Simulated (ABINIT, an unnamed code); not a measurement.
# RbCl (Pm-3m): response to strain, field and displacements

How stiff is RbCl (Pm-3m), and how do its ions respond?

Calculated with ABINIT 10.8.3; DFT LDA, scalar-relativistic, plane waves, PseudoDojo norm-conserving pseudopotentials.

## 1. The starting structure

It takes space group Pm-3m (No. 221, cubic). Conventional cell: a = 3.785 Å, b = 3.785 Å, c = 3.785 Å, α = 90.00°, β = 90.00°, γ = 90.00°. Rb has 8 Cl at 3.28 Å nearest. Nearest to Cl lie 8 Rb at 3.28 Å. Farther neighbours and most contacts between anions are not listed.

## 2. Relaxation

The harmonic expansion starts where the forces on the atoms vanish, and stress shifts the frequencies, so cell and atoms are relaxed with tight thresholds.

The starting cell comes from a relaxation made beforehand in the unnamed code (LDA, PseudoDojo NC).

relax.abi

```
# relaxation
ionmov 2
optcell 2
dilatmx 1.08
ntime 40
tolmxf 1.0d-05
tolvrs 1.0d-14
prtwf 0
prtden 0
chksymtnons 0

# basis, mesh and filling
ecut 24.0
ecutsm 0.5
ngkpt 6 6 6
nshiftk 1
shiftk 0.0 0.0 0.0
istwfk *1
occopt 1
nband 8
nstep 100
diemac 9.0
prtebands 0
prtgsr 0
useylm 1

# cell and atoms
acell 7.153432472 7.153432472 7.153432472
rprim 
    1.0 0.0 0.0
    0.0 1.0 0.0
    0.0 0.0 1.0
ntypat 2
znucl 37 17
natom 2
typat 1 2
xred 
    0.0 0.0 0.0
    0.5 0.5 0.5
pp_dirpath "./pseudo"
pseudos "Rb.upf, Cl.upf"
```

Command:

```
$ OMP_NUM_THREADS=1 mpirun -n 2 abinit relax.abi > relax.log
```

Numbers of over 12 decimals in the logs are rounded to 6 here.

relax.abo, the main output file:

```text
[banners, grids, parts of the stress and lines that vanish by symmetry left out]
- input  file    -> relax.abi
- output file    -> relax.abo
- root for input  files -> relaxi
[...]
Symmetries : space group Pm -3 m (#221); Bravais cP (primitive cubic)
[...]
mpw =        2624          nfft =       46656          nkpt =          20
[...]
== DATASET  1 ==================================================================
[...]
cutoff_energies: {ecut:  24.0, pawecutdg:  -1.0, }
[...]
ETOT  1  -43.626169874798    -4.363E+01 1.743E-01 7.059E+01
 ETOT  2  -43.651104173455    -2.493E-02 7.664E-06 3.331E+00
 ETOT  3  -43.652138107913    -1.034E-03 1.544E-05 7.581E-01
 ETOT  4  -43.652253024482    -1.149E-04 2.933E-06 1.923E-03
 ETOT  5  -43.652253527841    -5.034E-07 9.750E-09 2.560E-04
[...]
ETOT 10  -43.652253572749     2.984E-13 5.686E-17 3.902E-14
 ETOT 11  -43.652253572750    -7.390E-13 2.053E-19 1.993E-16
 At SCF step   11       vres2   =  1.99E-16 < tolvrs=  1.00E-14 =>converged.
[...]
sigma(1 1)= -9.27631676E-08  sigma(3 2)=  0.00000000E+00
  sigma(2 2)= -9.27631676E-08  sigma(3 1)=  0.00000000E+00
  sigma(3 3)= -9.27631676E-08  sigma(2 1)=  0.00000000E+00
[...]
convergence: {deltae: -7.390E-13, res2:  1.993E-16, residm:  2.053E-19, diffor: null, }
etotal    :  -4.36522536E+01
[...]
At Broyd/MD step   1, gradients are converged :
[...]
sigma(1 1)= -9.27631676E-08  sigma(3 2)=  0.00000000E+00
  sigma(2 2)= -9.27631676E-08  sigma(3 1)=  0.00000000E+00
  sigma(3 3)= -9.27631676E-08  sigma(2 1)=  0.00000000E+00
[...]
- sigma(1 1)= -2.72918661E-03  sigma(3 2)=  0.00000000E+00
- sigma(2 2)= -2.72918661E-03  sigma(3 1)=  0.00000000E+00
- sigma(3 3)= -2.72918661E-03  sigma(2 1)=  0.00000000E+00
[...]
fcart     -0.0000000000E+00 -0.0000000000E+00 -0.0000000000E+00
           strten     -9.2763167558E-08 -9.2763167554E-08 -9.2763167553E-08
================================================================================

[key lines of the parts left out:]
pressure_GPa:   2.7292E-03
Total energy (etotal) [Ha]= -4.36522535727500E+01
```

It took 13 s on 2 MPI ranks of Arm Neoverse N1, shared host.

Little changed from the start: no atom moved by 0.005 Å and no cell edge by 0.1 %.

This step gave:

```yaml
volume_per_atom: 27.12 Å³
pressure: 0.002729 GPa
```

## 3. Self-consistent run for the response

The response is built on these wavefunctions, so the potential is converged far more tightly than an energy would need. The mesh is shifted off Γ, since shifted meshes converge sums over the zone faster. ecutsm smooths the kinetic energy at the cutoff, which the strain response needs since the basis changes with the cell.

gs.abi

```
# ground state
tolvrs 1.0d-16
prtden 1
prtwf 1

# basis, mesh and filling
ecut 24.0
ecutsm 0.5
ngkpt 6 6 6
nshiftk 1
shiftk 0.5 0.5 0.5
istwfk *1
occopt 1
nband 8
nstep 100
diemac 9.0
prtebands 0
prtgsr 0
useylm 1

# cell and atoms
acell 7.153432472 7.153432472 7.153432472
rprim 
    1.0 0.0 0.0
    0.0 1.0 0.0
    0.0 0.0 1.0
ntypat 2
znucl 37 17
natom 2
typat 1 2
xred 
    0.0 0.0 0.0
    0.5 0.5 0.5
pp_dirpath "./pseudo"
pseudos "Rb.upf, Cl.upf"
```

Command:

```
$ OMP_NUM_THREADS=1 mpirun -n 2 abinit gs.abi > gs.log
```

gs.abo, the main output file:

```text
[banners, grids, parts of the stress and lines that vanish by symmetry left out]
- input  file    -> gs.abi
- output file    -> gs.abo
- root for input  files -> gsi
[...]
Symmetries : space group Pm -3 m (#221); Bravais cP (primitive cubic)
[...]
mpw =        2070          nfft =       32768          nkpt =          10
[...]
== DATASET  1 ==================================================================
[...]
cutoff_energies: {ecut:  24.0, pawecutdg:  -1.0, }
[...]
ETOT  1  -43.599975190824    -4.360E+01 1.909E-01 3.418E+01
 ETOT  2  -43.652115731584    -5.214E-02 2.198E-05 8.778E-01
 ETOT  3  -43.652218478540    -1.027E-04 2.475E-06 1.873E-01
 ETOT  4  -43.652253315780    -3.484E-05 1.309E-06 1.219E-02
 ETOT  5  -43.652256738267    -3.422E-06 1.081E-07 2.345E-03
[...]
ETOT 13  -43.652257334141     2.487E-13 1.084E-20 1.874E-16
 ETOT 14  -43.652257334141     2.771E-13 4.006E-22 7.870E-20
 At SCF step   14       vres2   =  7.87E-20 < tolvrs=  1.00E-16 =>converged.
[...]
sigma(1 1)=  1.31007446E-07  sigma(3 2)=  0.00000000E+00
  sigma(2 2)=  1.31007446E-07  sigma(3 1)=  0.00000000E+00
  sigma(3 3)=  1.31007446E-07  sigma(2 1)=  0.00000000E+00
[...]
convergence: {deltae:  2.771E-13, res2:  7.870E-20, residm:  4.006E-22, diffor: null, }
etotal    :  -4.36522573E+01
[...]
sigma(1 1)=  1.31007446E-07  sigma(3 2)=  0.00000000E+00
  sigma(2 2)=  1.31007446E-07  sigma(3 1)=  0.00000000E+00
  sigma(3 3)=  1.31007446E-07  sigma(2 1)=  0.00000000E+00
[...]
- sigma(1 1)=  3.85437214E-03  sigma(3 2)=  0.00000000E+00
- sigma(2 2)=  3.85437214E-03  sigma(3 1)=  0.00000000E+00
- sigma(3 3)=  3.85437214E-03  sigma(2 1)=  0.00000000E+00
[...]
fcart     -0.0000000000E+00 -0.0000000000E+00 -0.0000000000E+00
           strten      1.3100744639E-07  1.3100744638E-07  1.3100744638E-07
================================================================================

[key lines of the parts left out:]
pressure_GPa:  -3.8544E-03
```

Run time: 6.4 s. Hardware: 2 MPI ranks.

This step gave:

- pressure: -0.003854 GPa

The cell stands at -0.0039 GPa, close enough for phonons.

## 4. The gap at rest

Empty bands on the ground state's density check that the gap assumed so far is there in this cell.

gap.abi

```
# empty bands on the ground state's density
iscf -2
getden_filepath "gso_DEN"
tolwfr 1.0d-12
nbdbuf 2
prtwf 0

# basis, mesh and filling
ecut 24.0
ecutsm 0.5
ngkpt 6 6 6
nshiftk 1
shiftk 0.0 0.0 0.0
istwfk *1
occopt 1
nband 12
nstep 100
diemac 9.0
prtebands 0
prtgsr 0
useylm 1

# cell and atoms
acell 7.153432472 7.153432472 7.153432472
rprim 
    1.0 0.0 0.0
    0.0 1.0 0.0
    0.0 0.0 1.0
ntypat 2
znucl 37 17
natom 2
typat 1 2
xred 
    0.0 0.0 0.0
    0.5 0.5 0.5
pp_dirpath "./pseudo"
pseudos "Rb.upf, Cl.upf"
```

Command:

```
$ OMP_NUM_THREADS=1 mpirun -n 2 abinit gap.abi > gap.log
```

gap.abo, the main output file:

```text
[banners, grids, parts of the stress and lines that vanish by symmetry left out]
- input  file    -> gap.abi
- output file    -> gap.abo
- root for input  files -> gapi
[...]
Symmetries : space group Pm -3 m (#221); Bravais cP (primitive cubic)
[...]
mpw =        2103          nfft =       32768          nkpt =          20
[...]
== DATASET  1 ==================================================================
[...]
cutoff_energies: {ecut:  24.0, pawecutdg:  -1.0, }
[...]
-outvars: echo values of variables after computation
            acell      7.1534324720E+00  7.1534324720E+00  7.1534324720E+00 Bohr
================================================================================
```

Elapsed: 8.7 s, on 2 MPI ranks; 17 s of CPU time.

Read from the output:

| Quantity | Value |
| --- | --- |
| gap on the k-mesh | 5.098 eV |

In this cell the gap on the mesh is 5.1 eV, indirect (smallest direct 5.2 eV), so fixed occupations hold.

## 5. Zone-centre response

The derivative of the wavefunctions by k comes first, since the response to a field is built on it; then the field and the displacements that symmetry doesn't supply are solved at q = 0. Strain perturbations add the elastic tensor; with an inversion centre the piezoelectric one vanishes.

It reads the wavefunctions written in step 3.

dfpt_gamma.abi

```
ndtset 2

# common to the responses
getwfk_filepath "gso_WFK"
kptopt 2
nqpt 1
qpt 0.0 0.0 0.0
asr 0
chneut 0

# d/dk
rfelfd1 2
rfdir1 1 1 1
iscf1 -3
tolwfr1 1.0d-20

# displacements, field, strain
rfphon2 1
rfatpol2 1 2
rfdir2 1 1 1
rfelfd2 3
getddk2 1
rfstrs2 3
tolvrs2 1.0d-10
prtwf2 0

# basis, mesh and filling
ecut 24.0
ecutsm 0.5
ngkpt 6 6 6
nshiftk 1
shiftk 0.5 0.5 0.5
istwfk *1
occopt 1
nband 8
nstep 100
diemac 9.0
prtebands 0
prtgsr 0
useylm 1

# cell and atoms
acell 7.153432472 7.153432472 7.153432472
rprim 
    1.0 0.0 0.0
    0.0 1.0 0.0
    0.0 0.0 1.0
ntypat 2
znucl 37 17
natom 2
typat 1 2
xred 
    0.0 0.0 0.0
    0.5 0.5 0.5
pp_dirpath "./pseudo"
pseudos "Rb.upf, Cl.upf"
```

Command:

```
$ OMP_NUM_THREADS=1 mpirun -n 2 abinit dfpt_gamma.abi > dfpt_gamma.log
```

dfpt_gamma.abo, the main output file:

```text
[banners, grids, parts of the stress and lines that vanish by symmetry left out]
- input  file    -> dfpt_gamma.abi
- output file    -> dfpt_gamma.abo
- root for input  files -> dfpt_gammai
[...]
DATASET    1 : space group Pm -3 m (#221); Bravais cP (primitive cubic)
[...]
nfft =       32768          nkpt =         108
[...]
DATASET    2 : space group Pm -3 m (#221); Bravais cP (primitive cubic)
[...]
nfft =       32768          nkpt =         108
[...]
== DATASET  1 ==================================================================
[...]
cutoff_energies: {ecut:  24.0, pawecutdg:  -1.0, }
[...]
- 17.00000   7.00000  180309                  znucl, zion, pspdat
[...]
Perturbation : derivative vs k along direction   1
[...]
-ETOT  1  -12.017994079974     -1.202E+01 5.912E-01 0.000E+00
 ETOT  2  -12.047443755861     -2.945E-02 4.460E-03 0.000E+00
 ETOT  3  -12.047690595065     -2.468E-04 1.641E-05 0.000E+00
 ETOT  4  -12.047693145871     -2.551E-06 1.015E-07 0.000E+00
 ETOT  5  -12.047693174422     -2.855E-08 2.985E-09 0.000E+00
[...]
At SCF step   12   max residual=  1.00E-20 < tolwfr=  1.00E-20 =>converged.
[...]
Perturbation : derivative vs k along direction   2
[...]
-ETOT  1  -12.017621951287     -1.202E+01 3.388E-01 0.000E+00
[...]
At SCF step   12   max residual=  1.00E-20 < tolwfr=  1.00E-20 =>converged.
[...]
Perturbation : derivative vs k along direction   3
[...]
-ETOT  1  -12.017994083897     -1.202E+01 5.913E-01 0.000E+00
[...]
At SCF step   12   max residual=  1.00E-20 < tolwfr=  1.00E-20 =>converged.
[...]
1        1       0.8850575456    0.0000000000
     1        2       0.0000000000    0.0000000000
     1        3       0.0000000000    0.0000000000
     2        1       0.0000000000    0.0000000000
     2        2       0.8850575456   -0.0000000000
     2        3       0.0000000000    0.0000000000
     3        1       0.0000000000    0.0000000000
     3        2       0.0000000000    0.0000000000
     3        3       0.8850575456   -0.0000000000
[...]
== DATASET  2 ==================================================================
[...]
cutoff_energies: {ecut:  24.0, pawecutdg:  -1.0, }
[...]
Perturbation : displacement of atom   1   along direction   1
[...]
-ETOT  1   1.091019     -9.664E+02 3.790E+00 4.088E+01
[...]
At SCF step   10       vres2   =  6.32E-14 < tolvrs=  1.00E-10 =>converged.
[...]
Perturbation : displacement of atom   2   along direction   1
[...]
-ETOT  1   1.293484     -6.216E+02 1.506E+00 4.331E+02
[...]
At SCF step   10       vres2   =  8.10E-12 < tolvrs=  1.00E-10 =>converged.
[...]
Perturbation : homogeneous electric field along direction   1
[...]
-ETOT  1  -37.080221927179     -3.708E+01 9.259E-01 6.984E+03
[...]
At SCF step   10       vres2   =  1.98E-12 < tolvrs=  1.00E-10 =>converged.
[...]
-ETOT  1   7.727716     -2.947E+01 5.612E+00 8.601E+03
[...]
At SCF step   11       vres2   =  1.85E-12 < tolvrs=  1.00E-10 =>converged.
[...]
-ETOT  1   7.725785     -2.947E+01 4.128E+00 8.600E+03
[...]
-ETOT  1   7.727716     -2.947E+01 5.612E+00 8.601E+03
[...]
-ETOT  1  0.927110     -1.695E+01 7.597E-01 1.241E+03
[...]
-ETOT  1  0.927204     -1.695E+01 7.597E-01 1.241E+03
[...]
At SCF step    8       vres2   =  2.07E-11 < tolvrs=  1.00E-10 =>converged.
[...]
-ETOT  1  0.927110     -1.695E+01 7.597E-01 1.241E+03
[...]
ETOT  7  0.167550     -8.582E-11 1.047E-12 1.178E-09
 ETOT  8  0.167550     -1.425E-12 1.741E-14 1.621E-11
 At SCF step    8       vres2   =  1.62E-11 < tolvrs=  1.00E-10 =>converged.
[...]
Dielectric tensor, in cartesian coordinates,
[...]
1    4   1    4         2.9024804982        -0.0000000000
   1    4   2    4        -0.0000000000        -0.0000000000
   1    4   3    4        -0.0000000000        -0.0000000000
   2    4   1    4        -0.0000000000        -0.0000000000
   2    4   2    4         2.9024804982        -0.0000000000
   2    4   3    4        -0.0000000000        -0.0000000000
   3    4   1    4        -0.0000000000        -0.0000000000
   3    4   2    4        -0.0000000000        -0.0000000000
   3    4   3    4         2.9024804982        -0.0000000000
  Effective charges, in cartesian coordinates,
[...]
1    1   1    4         1.2342601738         0.0000000000
   2    1   1    4         0.0000000000         0.0000000000
   3    1   1    4         0.0000000000         0.0000000000
   1    2   1    4        -1.2331124514         0.0000000000
   2    2   1    4         0.0000000000         0.0000000000
[...]
Effective charges, in cartesian coordinates,
[...]
Rigid-atom elastic tensor , in cartesian coordinates,
[...]
Rigid-atom proper piezoelectric tensor, in cartesian coordinates,
[...]
2    4   2    6         0.0000000000         0.0000000000
   2    4   3    6         0.0000000000         0.0000000000
   3    4   1    5         0.0000000000         0.0000000000
   3    4   2    5         0.0000000000         0.0000000000
   3    4   3    5         0.0000000000         0.0000000000
   3    4   1    6         0.0000000000         0.0000000000
   3    4   2    6         0.0000000000         0.0000000000
   3    4   3    6         0.0000000000         0.0000000000
  Phonon wavevector (reduced coordinates) :  0.00000  0.00000  0.00000
 Phonon energies in Hartree :
[...]
Phonon frequencies in cm-1    :
- -5.255056E-01 -5.255055E-01 -5.255053E-01  1.201043E+02  1.201043E+02
-  1.201043E+02
  Phonon at Gamma, with non-analyticity in the
[...]
Phonon energies in Hartree :
[...]
Phonon frequencies in cm-1    :
- -5.255056E-01 -5.255055E-01 -5.242822E-01  1.201043E+02  1.201043E+02
-  1.827585E+02
  Phonon at Gamma, with non-analyticity in the
[...]
Phonon energies in Hartree :
[...]
Phonon frequencies in cm-1    :
- -5.255056E-01 -5.255053E-01 -5.242824E-01  1.201043E+02  1.201043E+02
-  1.827585E+02
  Phonon at Gamma, with non-analyticity in the
[...]
Phonon energies in Hartree :
[...]
Phonon frequencies in cm-1    :
- -5.255055E-01 -5.255053E-01 -5.242825E-01  1.201043E+02  1.201043E+02
-  1.827585E+02
[...]
fcart2     0.0000000000E+00  0.0000000000E+00  0.0000000000E+00
           strten2     0.0000000000E+00  0.0000000000E+00  0.0000000000E+00
================================================================================
```

Run time: 3 min. Hardware: 2 MPI ranks; 6.1 min of CPU time.

Numbers from this step:

* miss of the charge sum rule: 0.001148 e
* largest acoustic frequency at the zone centre before the sum rule: -0.53 cm⁻¹
* highest optical zone-centre mode (no LO-TO term): 120.1 cm⁻¹
* lowest optical zone-centre mode: 120.1 cm⁻¹
* mean high-frequency dielectric constant: 2.902
* largest Born charge in size (third of the trace): 1.234 e

Born charge (rows field, columns displacement), before the sum rule (e), principal values of the symmetric part by kind of site:

```
atom  atoms with these values    low  middle   high   mean
 Rb1                        1   1.23    1.23   1.23   1.23
 Cl2                        1  -1.23   -1.23  -1.23  -1.23
```

In full for Rb1:

```
1.23 0.00 0.00
0.00 1.23 0.00
0.00 0.00 1.23
```

High-frequency dielectric tensor:

```
2.90 0.00 0.00
0.00 2.90 0.00
0.00 0.00 2.90
```

The acoustic modes at Γ come out as far as 0.5 cm⁻¹ from zero, where they should vanish, a small numerical error; the Born charges miss their sum rule by 0.0011 e, which is good.

(Continued in part 2 of 3.)

[Host names and launcher messages were left out of these logs when they were recorded.]

[Logs are printed without paths, hosts, clocks, repeated set-up lines and the standing remarks that a program may print on its own settings, such as how far it seeks lower states.]

[Hosts, paths, dates, database ids (printed as entryN), source tags and the programs' standing remarks are cut or masked in the printed files.]
